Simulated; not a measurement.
**SrMoO3 (Pm-3m): a soft mode frozen in**

Wanted: the energy along a soft mode of SrMoO3 (Pm-3m) and the structure at the end.

Program: an electronic-structure code. Level of theory: DFT PBEsol, scalar-relativistic, plane waves, PAW; PAW set soft_1. Results are calculated unless marked as measured.

Report form: the programs' logs are mostly left out.

### 1. Set-up

It takes space group Pm-3m (No. 221, cubic). The conventional cell has a = 3.951 Å, b = 3.951 Å, c = 3.951 Å, α = 90.00°, β = 90.00°, γ = 90.00°. Nearest to Sr lie 12 O at 2.79 Å. Nearest to Mo lie 6 O at 1.98 Å. Nearest to O lie 2 Mo at 1.98 Å and 4 Sr at 2.79 Å. Farther neighbours and most contacts between anions are not listed.

### 2. The dispersion

The cell comes from relaxations at this level that are not shown. Stability and thermal properties need the whole zone. Linear response on a 4×4×4 q mesh gives force constants as far as a supercell of that size would.

File input.yaml:

```yaml
crystal:
  lattice:
    - [3.9505404181, 0.0, 0.0]
    - [0.0, 3.9505404181, 0.0]
    - [0.0, 0.0, 3.9505404181]
  atoms:
    - { symbol: Sr, position: [0.5, 0.5, 0.5] }
    - { symbol: Mo, position: [0.0, 0.0, 0.0] }
    - { symbol: O, position: [0.5, 0.0, 0.0] }
    - { symbol: O, position: [0.0, 0.5, 0.0] }
    - { symbol: O, position: [0.0, 0.0, 0.5] }
kpoints:
  mp_grid: { grid: [12, 12, 12] }
hamiltonian:
  xc: pbesol
  pseudopotentials: { kind: paw, paw: { folder: soft_1 }, xc_functional: pbe }
scf:
  occupations: { method: methfessel_paxton, width: 0.2 }
output:
  eigenvalues: true
phonons:
  method: dfpt
  qmesh: [4, 4, 4]
  temperatures: { t_max: 1000, t_step: 50 }
  qpath:
    path:
      - [[0.0, 0.0, 0.0], [0.0, 0.5, 0.0], [0.5, 0.5, 0.0], [0.0, 0.0, 0.0], [0.5, 0.5, 0.5], [0.0, 0.5, 0.0]]
      - [[0.5, 0.5, 0.5], [0.5, 0.5, 0.0]]
    npoints: 10
```

Launch:

```console
> dft run input.yaml --threads 4 --pin off --max-ram 10240MiB --backend cpu --events-out ev --progress --plain --runs-dir out
```

It took 30 min on 4 threads of Arm Neoverse V2, shared host; peak memory 5.9 GiB.

Numbers from this step:

| Quantity | Value |
| --- | --- |
| volume per atom | 12.33 Å³ |
| gap on the k-mesh | 0 eV |
| sum-rule residual before enforcement | 2.82e-4 eV/Å² |
| lowest frequency on the path | -21.19 cm⁻¹ |
| point group | m-3m |
| highest frequency on the path or at a solved wavevector | 714.2 cm⁻¹ |
| highest optical mode at the zone centre (no LO-TO term) | 643.9 cm⁻¹ |
| lowest optical zone-centre mode | 104.8 cm⁻¹ |
| lowest mode on the q mesh (acoustic modes at Γ apart) | -21.16 cm⁻¹ |

Frequencies (cm⁻¹) solved at each irreducible wavevector; negative means imaginary. Frequencies by wavevector, by row:

```
q in reciprocal lattice units  star  mode 1  mode 2  mode 3  mode 4  mode 13  mode 14  mode 15
                        0 0 0     1       0       0       0   104.8    643.9    643.9    643.9
                     0 0 0.25     6    62.5    62.5   108.2   108.2    638.2    638.2      687
                     0 0 -0.5     3    81.7    81.7   120.8   120.8    630.2    630.2    678.5
                  0 0.25 0.25    12    75.7    82.9   108.4   122.8      632    683.6    686.7
                  0 0.25 -0.5    12    80.2    90.1   110.9   145.5    623.2    677.9    687.3
                  0 -0.5 -0.5     3    31.5    78.8      96      96    613.4    689.1    701.4
               0.25 0.25 0.25     8    91.5    91.5     100   164.3    681.4    683.6    683.6
               0.25 0.25 -0.5    12    89.1    97.7     108   164.5    677.2    680.4    688.2
               0.25 -0.5 -0.5     6   -10.7    96.1   103.7   103.7    678.3    691.7    704.3
               -0.5 -0.5 -0.5     1   -21.2   -21.2   -21.2   110.5    709.8    709.8    714.2
```

Interpolated from a 4×4×4 q mesh. The phonon branches at the labelled points (cm⁻¹):

```
    point  branch 1  branch 2  branch 3  branch 4  branch 12  branch 13  branch 14  branch 15
        Γ         0         0         0       105        384        644        644        644
  halfway        62        62       108       108        430        638        638        687
        X        82        82       121       121        456        630        630        678
  halfway        80        90       111       146        444        623        678        687
        M        32        79        96        96        416        613        689        701
  halfway        76        83       108       123        433        632        684        687
        Γ         0         0         0       105        384        644        644        644
  halfway        92        92       100       164        431        681        684        684
        R       -21       -21       -21       110        405        710        710        714
  halfway        89        98       108       164        436        677        680        688
        X        82        82       121       121        456        630        630        678
jump to R       -21       -21       -21       110        405        710        710        714
  halfway       -11        96       104       104        410        678        692        704
        M        32        79        96        96        416        613        689        701
```

Symmetry leaves 10 wavevectors to solve. The lowest mode among them, the acoustic zeros apart, lies at q = (-0.5, -0.5, -0.5) and is imaginary, 21.2i cm⁻¹, so the energy falls along it.

### 3. The mode frozen in, largest atomic shift 0 Å

The mode followed lies at q = (-0.5, -0.5, -0.5) with frequency 21.2i cm⁻¹ and is 3-fold degenerate, the softest among the wavevectors solved. At small amplitude the distorted cell has space group no. 167 by a symmetry search on the positions. The undistorted cell that holds it gives the zero of energy on the same k mesh.

System of this step: SrMoO3. The structure is cubic, space group Pm-3m (No. 221). The conventional cell has a = 3.951 Å, b = 3.951 Å, c = 3.951 Å, α = 90.00°, β = 90.00°, γ = 90.00°. Nearest to Sr lie 12 O at 2.79 Å. Nearest to Mo lie 6 O at 1.98 Å. O has 2 Mo at 1.98 Å and 4 Sr at 2.79 Å nearest. Farther neighbours and most contacts between anions are not listed.

File input.yaml:

```yaml
crystal:
  lattice:
    - [3.9505404181, 3.9505404181, 0.0]
    - [3.9505404181, 0.0, 3.9505404181]
    - [3.9505404181, 0.0, -3.9505404181]
  atoms:
    - { symbol: Sr, position: [0.5, 0.25, 0.75] }
    - { symbol: Sr, position: [0.5, 0.75, 0.25] }
    - { symbol: Mo, position: [0.0, 0.5, 0.5] }
    - { symbol: Mo, position: [0.0, 0.0, 0.0] }
    - { symbol: O, position: [0.0, 0.25, 0.25] }
    - { symbol: O, position: [0.0, 0.75, 0.75] }
    - { symbol: O, position: [0.5, 0.25, 0.25] }
    - { symbol: O, position: [0.5, 0.75, 0.75] }
    - { symbol: O, position: [0.0, 0.25, 0.75] }
    - { symbol: O, position: [0.0, 0.75, 0.25] }
kpoints:
  mp_grid: { grid: [10, 10, 10] }
hamiltonian:
  xc: pbesol
  pseudopotentials: { kind: paw, paw: { folder: soft_1 }, xc_functional: pbe }
scf:
  occupations: { method: methfessel_paxton, width: 0.2 }
output:
  forces: true
  stress: true
  eigenvalues: true
```

Run time: 5.2 s. Hardware: 4 threads; peak memory 0.58 GiB.

This step gave:

```yaml
pressure: -2.85e-4 GPa
energy_from_the_undistorted_cell: 0 meV/atom
```

The run ends at a pressure of 0.00 GPa.

### 4. The mode frozen in, largest atomic shift 0.04 Å

The atoms are moved along the unstable eigenvector, the largest shift by 0.04 Å, with the cell fixed.

input.yaml, the sections that differ from step 3:

```yaml
crystal:
  lattice:
    - [3.9505404181, 3.9505404181, 0.0]
    - [3.9505404181, 0.0, 3.9505404181]
    - [3.9505404181, 0.0, -3.9505404181]
  atoms:
    - { symbol: Sr, position: [0.5, 0.25, 0.75] }
    - { symbol: Sr, position: [0.5, 0.75, 0.25] }
    - { symbol: Mo, position: [0.0, 0.5, 0.5] }
    - { symbol: Mo, position: [0.0, 0.0, 0.0] }
    - { symbol: O, position: [-0.0071595955, 0.25, 0.2571595955] }
    - { symbol: O, position: [0.0071595955, 0.75, 0.7428404045] }
    - { symbol: O, position: [0.5, 0.2428404045, 0.25] }
    - { symbol: O, position: [0.5, 0.7571595955, 0.75] }
    - { symbol: O, position: [-0.0071595955, 0.2571595955, 0.7571595955] }
    - { symbol: O, position: [0.0071595955, 0.7428404045, 0.2428404045] }
# kpoints, hamiltonian, scf, output: as in step 3
```

Wall time 13 s (4 threads); peak memory 0.79 GiB.

This step gave:

```yaml
pressure: -0.03497 GPa
energy_from_the_undistorted_cell: -0.013 meV/atom
```

The energy, extrapolated to zero smearing, is -0.01 meV/atom against the undistorted cell.

The run ends at a pressure of -0.03 GPa, with forces up to 4.6e-4 eV/Å.

### 5. Energy along the mode, all amplitudes (two of the runs are shown above)

An imaginary frequency means negative curvature, so the energy should fall and then rise again as anharmonic terms take over.

Numbers from this step:

| Item | Value |
| --- | --- |
| depth at the lowest point sampled | 0.013 meV/atom |
| largest atomic shift at that point | 0.04 Å |

Table of energy from the parent by largest atomic shift:

```
largest atomic shift (Å)  energy from the parent (meV/atom)
                  0.0000                                  0
                  0.0400                             -0.013
                  0.0800                              0.015
                  0.1400                              0.607
                  0.2200                               4.48
```

Displacement at unit largest shift by atom:

```
atom   x (Å)   y (Å)   z (Å)   size
 Sr1   0.000   0.000   0.000  0.000
 Sr2   0.000   0.000   0.000  0.000
 Mo3   0.000   0.000   0.000  0.000
 Mo4   0.000   0.000   0.000  0.000
  O5   0.000  -0.707  -0.707  1.000
  O6   0.000   0.707   0.707  1.000
  O7  -0.707   0.000  -0.707  1.000
  O8   0.707   0.000   0.707  1.000
  O9   0.707  -0.707   0.000  1.000
 O10  -0.707   0.707   0.000  1.000
```

### 6. Summary of results

```
unstable mode of the parent        : q = (-0.5, -0.5, -0.5), 21i cm⁻¹
depth at the lowest point sampled  : 0.013 meV/atom
largest atomic shift at that point : 0.04 Å
```

Freezing this pattern in gains under 0.02 meV/atom on the steps tried, so a well, if there is one, is too shallow to show. Magnetic starts were tried first and their moments did not last, so the runs shown are non-magnetic; if the real compound is magnetic, its cell and modes can differ much. With no gap, or one that is small against the smearing, the frequencies hang on the k mesh and the smearing, most of all near Kohn anomalies. The PAW files were made for PBE and serve the other functionals too. A phonon run warned that its eigensolver left some bands unconverged in a pass. These are harmonic frequencies at zero temperature: anharmonic shifts, linewidths and thermal expansion are left out.

[Logs are printed without paths, hosts, clocks, repeated set-up lines and the standing remarks that a program may print on its own settings, such as how far it seeks lower states.]

[Hosts, paths, dates, database ids (printed as entryN), source tags and the programs' standing remarks are cut or masked in the printed files.]
